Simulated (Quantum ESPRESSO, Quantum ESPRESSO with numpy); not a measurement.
# What limits the mobility in MgO

Estimate the carrier mobilities of MgO from masses, dielectric constants, phonons and deformation potentials. The cell was relaxed beforehand at this level; its volume lies 0.7 % over that of the starting entry.

Program: Quantum ESPRESSO 7.5. Level of theory: DFT PBEsol, scalar-relativistic, plane waves, PseudoDojo norm-conserving pseudopotentials. Results are calculated unless marked as measured.

### Step 1. The starting structure

The structure is hexagonal, space group P6_3/mmc (No. 194). Conventional cell: a = 3.492 Å, b = 3.492 Å, c = 4.194 Å, α = 90.00°, β = 90.00°, γ = 120.00°. Nearest to Mg lie 5 O at 2.02 to 2.10 Å. Nearest to O lie 5 Mg at 2.02 to 2.10 Å. Farther neighbours and most contacts between anions are not listed.

Coordinates:

```cif
data_structure
_symmetry_space_group_name_H-M 'P6_3/mmc'
_symmetry_Int_Tables_number 194
_cell_length_a 3.4924
_cell_length_b 3.4924
_cell_length_c 4.1942
_cell_angle_alpha 90.000
_cell_angle_beta 90.000
_cell_angle_gamma 120.000
_cell_volume 44.30
loop_
_atom_site_label
_atom_site_type_symbol
_atom_site_symmetry_multiplicity
_atom_site_Wyckoff_symbol
_atom_site_fract_x
_atom_site_fract_y
_atom_site_fract_z
_atom_site_occupancy
Mg1 Mg 2 c 0.66667 0.33333 0.75000 1
O1 O 2 d 0.66667 0.33333 0.25000 1
```

### Step 2. Ground state

The self-consistent density of the unstrained cell, on which its band runs build.

Contents of scf.in:

```
&CONTROL
  calculation = 'scf'
  prefix      = 'x'
  outdir      = './tmp'
  pseudo_dir  = './pseudo'
  tprnfor     = .true.
  tstress     = .true.
/
&SYSTEM
  ibrav       = 0
  nat         = 4
  ntyp        = 2
  ecutwfc     = 84.0
  occupations = 'fixed'
  nbnd        = 18
/
&ELECTRONS
  conv_thr         = 1.0d-12
  mixing_beta      = 0.7
  electron_maxstep = 100
/
ATOMIC_SPECIES
 Mg     24.3050  Mg.upf
 O      15.9990  O.upf
CELL_PARAMETERS angstrom
     3.492436128    0.000000000    0.000000000
    -1.746218064    3.024538408    0.000000000
     0.000000000    0.000000000    4.194192828
ATOMIC_POSITIONS crystal
 Mg     0.666666667   0.333333333   0.750000000
 Mg     0.333333333   0.666666667   0.250000000
 O      0.666666667   0.333333333   0.250000000
 O      0.333333333   0.666666667   0.750000000
K_POINTS automatic
 9 9 6 0 0 0
```

Launch:

```sh
> OMP_NUM_THREADS=1 mpirun -n 4 pw.x -nk 4 -in scf.in > scf.out
```

Log:

```text
Program PWSCF v.7.5

     This program is part of the open-source Quantum ESPRESSO suite
     for quantum simulation of materials; please cite
         "P. Giannozzi et al., J. Phys.:Condens. Matter 21 395502 (2009);
         "P. Giannozzi et al., J. Phys.:Condens. Matter 29 465901 (2017);
         "P. Giannozzi et al., J. Chem. Phys. 152 154105 (2020);
     in publications or presentations arising from this work. More details at

     Message from routine setup:
[...]
Total force =     0.000000     Total SCF correction =     0.000000

     Computing stress (Cartesian axis) and pressure

          total   stress  (Ry/bohr**3)                   (kbar)     P=        0.11
   0.00000055   0.00000000   0.00000000            0.08        0.00        0.00
   0.00000000   0.00000055   0.00000000            0.00        0.08        0.00
   0.00000000   0.00000000   0.00000106            0.00        0.00        0.16

     Writing all to output data dir ./tmp/x.save/ :
     XML data file, charge density, pseudopotentials, collected wavefunctions

   JOB DONE.
[key lines of the parts left out:]
!    total energy              =    -303.62932495 Ry
convergence has been achieved in  11 iterations
```

Run time: 14 s. Hardware: 4 MPI ranks of Arm Neoverse V1, shared host; peak memory 0.08 GiB; 56 s of CPU time.

This step gave:

```
free energy                  : -4131.0874 eV
energy per atom              : -1032.7719 eV
volume per atom              : 11.08 Å³
pressure                     : 0.01067 GPa
gap on the ground-state mesh : 3.305 eV
```

At this level the gap is 3.31 eV on the k-mesh of the self-consistent run, which can miss the band edges.

### Step 3. Curvature at the band edges

Central differences along 13 directions give the curvature at each extremum. Two step lengths are used, which the caption names.

Contents of bands.in:

```
&CONTROL
  verbosity = 'high'
  calculation = 'bands'
  prefix      = 'x'
  outdir      = './tmp'
  pseudo_dir  = './pseudo'
/
&SYSTEM
  nbnd = 26
  ibrav       = 0
  nat         = 4
  ntyp        = 2
  ecutwfc     = 84.0
  occupations = 'fixed'
/
&ELECTRONS
  diago_full_acc = .true.
  diago_thr_init = 1.0d-9
  conv_thr         = 1.0d-12
  mixing_beta      = 0.7
  electron_maxstep = 100
/
ATOMIC_SPECIES
 Mg     24.3050  Mg.upf
 O      15.9990  O.upf
CELL_PARAMETERS angstrom
     3.492436128    0.000000000    0.000000000
    -1.746218064    3.024538408    0.000000000
     0.000000000    0.000000000    4.194192828
ATOMIC_POSITIONS crystal
 Mg     0.666666667   0.333333333   0.750000000
 Mg     0.333333333   0.666666667   0.250000000
 O      0.666666667   0.333333333   0.250000000
 O      0.333333333   0.666666667   0.750000000
K_POINTS crystal
 159
   0.000000000  0.000000000  0.000000000 1
   0.004446708 -0.002223354  0.000000000 1
   0.000000000  0.003850962  0.000000000 1
   0.000000000  0.000000000  0.005340212 1
   0.003144297  0.001150893  0.000000000 1
   0.003144297 -0.004295190  0.000000000 1
   0.003144297 -0.001572149  0.003776100 1
   0.003144297 -0.001572149 -0.003776100 1
      [... 151 more points cut here ...]
```

Launch:

```sh
> OMP_NUM_THREADS=1 mpirun -n 4 pw.x -nk 4 -in bands.in > bands.out
```

Log:

```text
[banner, memory and clock lines left out]
Program PWSCF v.7.5

     Atomic positions and unit cell read from directory:
     ./tmp/x.save/

     Message from routine setup:
     using ibrav=0 with symmetry is DISCOURAGED, use correct ibrav instead

     G-vector sticks info

     bravais-lattice index     =            0
     lattice parameter (alat)  =       6.5997  a.u.
     unit-cell volume          =     298.9734 (a.u.)^3
     number of atoms/cell      =            4
     number of atomic types    =            2
     number of electrons       =        32.00
[...]
k = 0.0044-0.0000 0.0000 (  3899 PWs)   bands (ev):

[...]
21.5123  22.2403

          k = 0.0000 0.0044 0.0000 (  3899 PWs)   bands (ev):

[...]
21.5123  22.2403

          k = 0.0000 0.0000 0.0044 (  3899 PWs)   bands (ev):

[...]
21.5139  22.2390

     [... levels at further points cut ...]
          k = 0.3590 0.5517-0.4420 (  3869 PWs)   bands (ev):

[...]
-9.7771  -9.7683   2.3331   2.3493   3.3605   3.6114   5.5433   5.5661
    13.8285  14.0001  16.6518  16.7271  18.8753  18.9053  22.9377  23.4663
    24.1535  24.2522

     XML data file, pseudopotentials, collected wavefunctions
```

The job ended after 23 s (4 MPI ranks; peak memory 0.09 GiB; 91 s of CPU time).

This step gave:

```
gap                             : 3.305 eV
least direct gap at the extrema : 3.305 eV
```

Principal masses from central differences at 0.008 and 0.03 1/Å; none where several bands meet, where no mass tensor could be fitted or where the gap at the point is too small for a parabola; 0.04 and 0.08 1/Å away from Γ, extrapolated to zero step, since the plane-wave count jumps with k. Band extrema:

| band | point | k1 | k2 | k3 | valleys in the zone | degeneracy | E - E_VBM (eV) | direct gap there (eV) | m1 (m_e) | m2 (m_e) | m3 (m_e) | DOS mass of one valley (m_e) | conductivity mass (m_e) | non-parabolicity (1/eV) |
| --- | --- | --- | --- | --- | --- | --- | --- | --- | --- | --- | --- | --- | --- | --- |
| conduction | Γ | 0 | 0 | 0 | 1 | 1 | 3.305 | 3.305 | 0.337 | 0.337 | 0.371 | 0.348 | 0.348 | - |
| valence | Γ | 0 | 0 | 0 | 1 | 1 | 0 | 3.305 | 0.393 | 2.03 | 2.04 | 1.18 | 0.85 | - |
| valence | H | 0.3333 | 0.3333 | -0.5 | 2 | 2 | -0.3733 | 8.373 | - | - | - | - | - | - |

The refined gap is 3.305 eV, within a few meV of the value on the ground-state mesh.

### Step 4. Deformation potentials

Levels of different cells share no zero. Differences between bands need none; single edges are taken against the potential at the nuclei and a deep semicore band.

This step: DFT PBEsol, scalar-relativistic, plane waves, PseudoDojo norm-conserving pseudopotentials (Quantum ESPRESSO with numpy post-processing).

This step gave:

- modulus for uniform scaling (Voigt): 130.9 GPa
- conduction volume potential: -1.589 eV, from the deepest semicore band
- valence volume potential: 3.47 eV, from the deepest semicore band
- longitudinal constants: 182.2, 182.2, 259.1 GPa, along x, y and z of the run's Cartesian frame, ions relaxed
- effective acoustic potentials: 1.51, 4.13 eV, electrons and holes, as the scattering model takes them: the volume part, with a shear part where a uniaxial potential or b and d were obtained; below cubic symmetry the r.m.s. over the strain directions that were run, each counted once
- bulk modulus: 130.6 GPa
- volume deformation potential of the gap: -5.059 eV, dE_gap/dlnV
- pressure coefficient of the gap: 38.3 meV/GPa

Central differences at +-0.01; hydro per unit volume strain; mean over a degenerate set; potential at the nuclei: smooth potential under a Gaussian of 0.2 Å, mean over atoms; neither reference gives absolute potentials. Deformation, by row:

| strain | band | point | kx (Å⁻¹) | ky (Å⁻¹) | kz (Å⁻¹) | dE/d(strain), from the electrostatic potential at the nuclei (eV) | the same from the deepest semicore band (eV) | lowest branch less the mean (eV) | highest branch less the mean (eV) |
| --- | --- | --- | --- | --- | --- | --- | --- | --- | --- |
| hydro | conduction | Γ | 0 | 0 | 0 | -3.013 | -1.589 | - | - |
| hydro | valence | Γ | 0 | 0 | 0 | 2.046 | 3.47 | - | - |
| xx | conduction | Γ | 0 | 0 | 0 | -3.309 | -1.847 | - | - |
| xx | valence | Γ | 0 | 0 | 0 | 1.127 | 2.589 | - | - |
| zz | conduction | Γ | 0 | 0 | 0 | -2.417 | -1.067 | - | - |
| zz | valence | Γ | 0 | 0 | 0 | 3.885 | 5.235 | - | - |

One per cent more volume, by uniform scaling, moves the gap of 3.31 eV by -51 meV.

### Step 5. Zone-centre phonons and dielectric response

Polar scattering is set by the two dielectric constants and the longitudinal optical modes, which linear response at the zone centre gives.

This step: DFT PBEsol, scalar-relativistic, plane waves, PseudoDojo norm-conserving pseudopotentials (Quantum ESPRESSO 7.5).

Contents of ph.in:

```
phonons
&INPUTPH
  prefix = 'x'
  outdir = './tmp'
  fildyn = 'g.dyn'
  tr2_ph = 1.0d-16
  epsil  = .true.
/
0.000000000 0.000000000 0.000000000
```

scf.in is that of step 2.

Launch:

```sh
> OMP_NUM_THREADS=1 mpirun -n 4 ph.x -nk 4 -in ph.in > ph.out
```

Log:

```text
[banner, memory and clock lines left out]
Program PHONON v.7.5

     ./tmp/x.save/

     IMPORTANT: XC functional enforced from input :
     Exchange-correlation= PBESOL
                           (   1   4  10   8   0   0   0)
     Any further DFT definition will be discarded
     Please, verify this is what you really want

     G-vector sticks info

     Reading collected, re-writing distributed wavefunctions in ./tmp/

     Number and degeneracy of irreps per q-point
       N         xq(1)         xq(2)         xq(3)   N irreps
[...]
freq (   12) =      15.982606 [THz] =     533.122358 [cm-1]
 **************************************************************************

     Mode symmetry, D_6h(6/mmm) point group:

     freq (   1-   2) =        -36.3  [cm-1]   --> E_1u            I
     freq (   3-   3) =         49.0  [cm-1]   --> A_2u            I
     freq (   4-   5) =        286.0  [cm-1]   --> E_2g            R
     freq (   6-   6) =        374.2  [cm-1]   --> A_2u            I
     freq (   7-   7) =        410.1  [cm-1]   --> B_1g
     freq (   8-   9) =        490.6  [cm-1]   --> E_1u            I
     freq (  10-  11) =        499.3  [cm-1]   --> E_2g            R
     freq (  12-  12) =        533.1  [cm-1]   --> B_1g
```

Wall time 7 min (4 MPI ranks); peak memory 0.25 GiB; 28 min of CPU time.

ε∞:

```
3.04 0.00 0.00
0.00 3.04 0.00
0.00 0.00 3.06
```

Born charge (rows field, columns displacement), before the sum rule (e), principal values of the symmetric part by kind of site:

| atom | atoms with these values | low | middle | high | mean |
| --- | --- | --- | --- | --- | --- |
| Mg1 | 2 | 1.78 | 1.78 | 2.02 | 1.86 |
| O3 | 2 | -2.02 | -1.78 | -1.78 | -1.86 |

In full for O3:

```
-1.78  0.00  0.00
 0.00 -1.78  0.00
 0.00  0.00 -2.02
```

Normalised displacements of the dynamical-matrix file; no sum rule. The modes at Γ (shares of kinetic energy by element, %) (negative means imaginary):

| mode | frequency (cm⁻¹) | symmetry | Mg % | O % |
| --- | --- | --- | --- | --- |
| 1 | -36.3 | E_1u I | 61 | 39 |
| 2 | -36.3 | E_1u I | 61 | 39 |
| 3 | 49.0 | A_2u I | 60 | 40 |
| 4 | 286.0 | E_2g R | 74 | 26 |
| 5 | 286.0 | E_2g R | 74 | 26 |
| 6 | 374.2 | A_2u I | 40 | 60 |
| 7 | 410.1 | B_1g | 99 | 1 |
| 8 | 490.6 | E_1u I | 39 | 61 |
| 9 | 490.6 | E_1u I | 39 | 61 |
| 10 | 499.3 | E_2g R | 26 | 74 |
| 11 | 499.3 | E_2g R | 26 | 74 |
| 12 | 533.1 | B_1g | 1 | 99 |

Displacements in mode 2 (-36.3 cm⁻¹), the largest set to 1:
```
Mg1 0.00 1.00 0.00
Mg2 0.00 1.00 0.00
O3  0.00 0.99 0.00
O4  0.00 0.99 0.00
```

Displacements in mode 8 (490.6 cm⁻¹), the largest set to 1:
```
Mg1  0.00  0.65  0.00
Mg2  0.00  0.65  0.00
O3   0.00 -1.00  0.00
O4   0.00 -1.00  0.00
```

The three lowest modes stand at up to 49 cm⁻¹ in size, where pure translations would give zero.

### Step 6. Modes, infrared intensities and the static constant

The dynamical matrix is diagonalised with the sum rule, and the modes' dipoles give the ionic part of the static constant.

Contents of dynmat.in:

```
&INPUT
  fildyn = 'g.dyn'
  asr    = 'simple'
  fileig = 'dynmat.eig'
  lperm  = .true.
/
```

Launch:

```sh
> dynmat.x -in dynmat.in > dynmat.out
```

Log:

```text
[banner, memory and clock lines left out]
Program DYNMAT v.7.5

     Reading Dynamical Matrix from file g.dyn
     ...Force constants read
     ...epsilon and Z* read
     A direction for q was not specified:TO-LO splitting will be absent

     Polarizability (A^3 units)
     multiply by 0.594793 for Clausius-Mossotti correction
         7.176859    0.000000    0.000000
         0.000000    7.176859   -0.000000
         0.000000    0.000000    7.262541

     IR activities are in (D/A)^2/amu units

# mode   [cm-1]    [THz]      IR
    1     -0.00   -0.0000    0.0000
[...]
freq (    8) =      14.732667 [THz] =     491.428876 [cm-1]
[...]
freq (    9) =      14.732667 [THz] =     491.428876 [cm-1]
[...]
freq (   10) =      14.981104 [THz] =     499.715833 [cm-1]
[...]
freq (   11) =      14.981104 [THz] =     499.715833 [cm-1]
[...]
freq (   12) =      15.949583 [THz] =     532.020827 [cm-1]
[...]
(  0.000000   0.000000     0.000000   0.000000    -0.705733   0.000000   )
 ( -0.000000   0.000000    -0.000000   0.000000     0.705733   0.000000   )
 **************************************************************************
```

The job ended after 0.45 s (1 thread; peak memory 0.25 GiB).

Unit eigenvectors of the mass-weighted matrix after the sum rule; no LO-TO term. Modes at Γ, with each element's share of the kinetic energy:

| mode | frequency (cm⁻¹) | symmetry | Mg % | O % |
| --- | --- | --- | --- | --- |
| 1 | 0.0 | E_1u I | 60 | 40 |
| 2 | 0.0 | E_1u I | 60 | 40 |
| 3 | 0.0 | A_2u I | 60 | 40 |
| 4 | 288.9 | E_2g R | 74 | 26 |
| 5 | 288.9 | E_2g R | 74 | 26 |
| 6 | 371.6 | A_2u I | 40 | 60 |
| 7 | 406.1 | B_1g | 99 | 1 |
| 8 | 491.4 | E_1u I | 40 | 60 |
| 9 | 491.4 | E_1u I | 40 | 60 |
| 10 | 499.7 | E_2g R | 26 | 74 |
| 11 | 499.7 | E_2g R | 26 | 74 |
| 12 | 532.0 | B_1g | 1 | 99 |

Displacements in mode 5 (288.9 cm⁻¹), the largest set to 1:
```
Mg1 -0.04  1.00  0.00
Mg2  0.04 -1.00  0.00
O3   0.03 -0.74  0.00
O4  -0.03  0.74  0.00
```

Displacements in mode 12 (532.0 cm⁻¹), the largest set to 1:
```
Mg1  0.00  0.00 -0.06
Mg2  0.00  0.00  0.06
O3   0.00  0.00  1.00
O4   0.00  0.00 -1.00
```

Each mode apart, no LO-TO term. Lines of the infrared spectrum (strongest = 100):

| position (cm⁻¹) | lines merged | label | IR intensity, relative |
| --- | --- | --- | --- |
| 289 | 2 | E_2g R | 0.0 |
| 372 | 1 | A_2u I | 64 |
| 406 | 1 | B_1g | 0.0 |
| 491 | 2 | E_1u I | 100 |
| 500 | 2 | E_2g R | 0.0 |
| 532 | 1 | B_1g | 0.0 |

ε₀ (ions relaxed, fixed cell):

```
6.06 0.00 0.00
0.00 6.06 0.00
0.00 0.00 9.85
```

The highest mode in this list at Γ, 532.0 cm⁻¹, is mostly motion of O (99 % of the kinetic energy). The strongest infrared line lies at 491 cm⁻¹ (E_1u I), followed by 372 (A_2u I).

### Step 7. Zone-centre modes with the field of longitudinal waves

Contents of dynmat.in:

```
&INPUT
  fildyn = 'g.dyn'
  asr    = 'simple'
  fileig = 'dynmat.eig'
  q(1)   = 1.0
  q(2)   = 0.0
  q(3)   = 0.0
/
```

Launch:

```sh
> dynmat.x -in dynmat.in > dynmat.out
```

Log:

```text
[banner, memory and clock lines left out]
Program DYNMAT v.7.5

     Reading Dynamical Matrix from file g.dyn
     ...Force constants read
     ...epsilon and Z* read

     Polarizability (A^3 units)
     multiply by 0.594793 for Clausius-Mossotti correction
         7.176859    0.000000    0.000000
         0.000000    7.176859   -0.000000
         0.000000    0.000000    7.262541

     IR activities are in (D/A)^2/amu units

# mode   [cm-1]    [THz]      IR
    1     -0.00   -0.0000    0.0000
    2     -0.00   -0.0000    0.0000
    3      0.00    0.0000    0.0000
[...]
freq (    8) =      14.732667 [THz] =     491.428876 [cm-1]
[...]
freq (    9) =      14.981104 [THz] =     499.715833 [cm-1]
[...]
freq (   10) =      14.981104 [THz] =     499.715833 [cm-1]
[...]
freq (   11) =      15.949583 [THz] =     532.020827 [cm-1]
[...]
freq (   12) =      20.811660 [THz] =     694.202257 [cm-1]
[...]
(  0.590630   0.000000     0.000000   0.000000    -0.000000   0.000000   )
 (  0.590630   0.000000     0.000000   0.000000     0.000000   0.000000   )
 **************************************************************************
```

Elapsed: 0.45 s, on 1 thread; peak memory 0.25 GiB.

### Step 8. Zone-centre modes with the field of longitudinal waves

Contents of dynmat.in:

```
&INPUT
  fildyn = 'g.dyn'
  asr    = 'simple'
  fileig = 'dynmat.eig'
  q(1)   = 0.0
  q(2)   = 0.0
  q(3)   = 1.0
/
```

Launch:

```sh
> dynmat.x -in dynmat.in > dynmat.out
```

Log:

```text
[banner, memory and clock lines left out]
Program DYNMAT v.7.5

     Reading Dynamical Matrix from file g.dyn
     ...Force constants read
     ...epsilon and Z* read

     Polarizability (A^3 units)
     multiply by 0.594793 for Clausius-Mossotti correction
         7.176859    0.000000    0.000000
         0.000000    7.176859   -0.000000
         0.000000    0.000000    7.262541

     IR activities are in (D/A)^2/amu units

# mode   [cm-1]    [THz]      IR
    1     -0.00   -0.0000    0.0000
    2     -0.00   -0.0000    0.0000
    3      0.00    0.0000    0.0000
[...]
freq (    8) =      14.732667 [THz] =     491.428876 [cm-1]
[...]
freq (    9) =      14.981104 [THz] =     499.715833 [cm-1]
[...]
freq (   10) =      14.981104 [THz] =     499.715833 [cm-1]
[...]
freq (   11) =      15.949583 [THz] =     532.020827 [cm-1]
[...]
freq (   12) =      19.986920 [THz] =     666.691874 [cm-1]
[...]
( -0.000000   0.000000    -0.000000   0.000000     0.590630   0.000000   )
 (  0.000000   0.000000     0.000000   0.000000     0.590630   0.000000   )
 **************************************************************************
```

Run time: 0.45 s. Hardware: 1 thread; peak memory 0.25 GiB.

[end of part 1 of 2]

[Launcher and loader lines and one remark on files are left out of these logs.]

[Logs are printed without paths, hosts, clocks, repeated set-up lines and the standing remarks that a program may print on its own settings, such as how far it seeks lower states.]

[Hosts, paths, dates, database ids (printed as entryN), source tags and the programs' standing remarks are cut or masked in the printed files.]
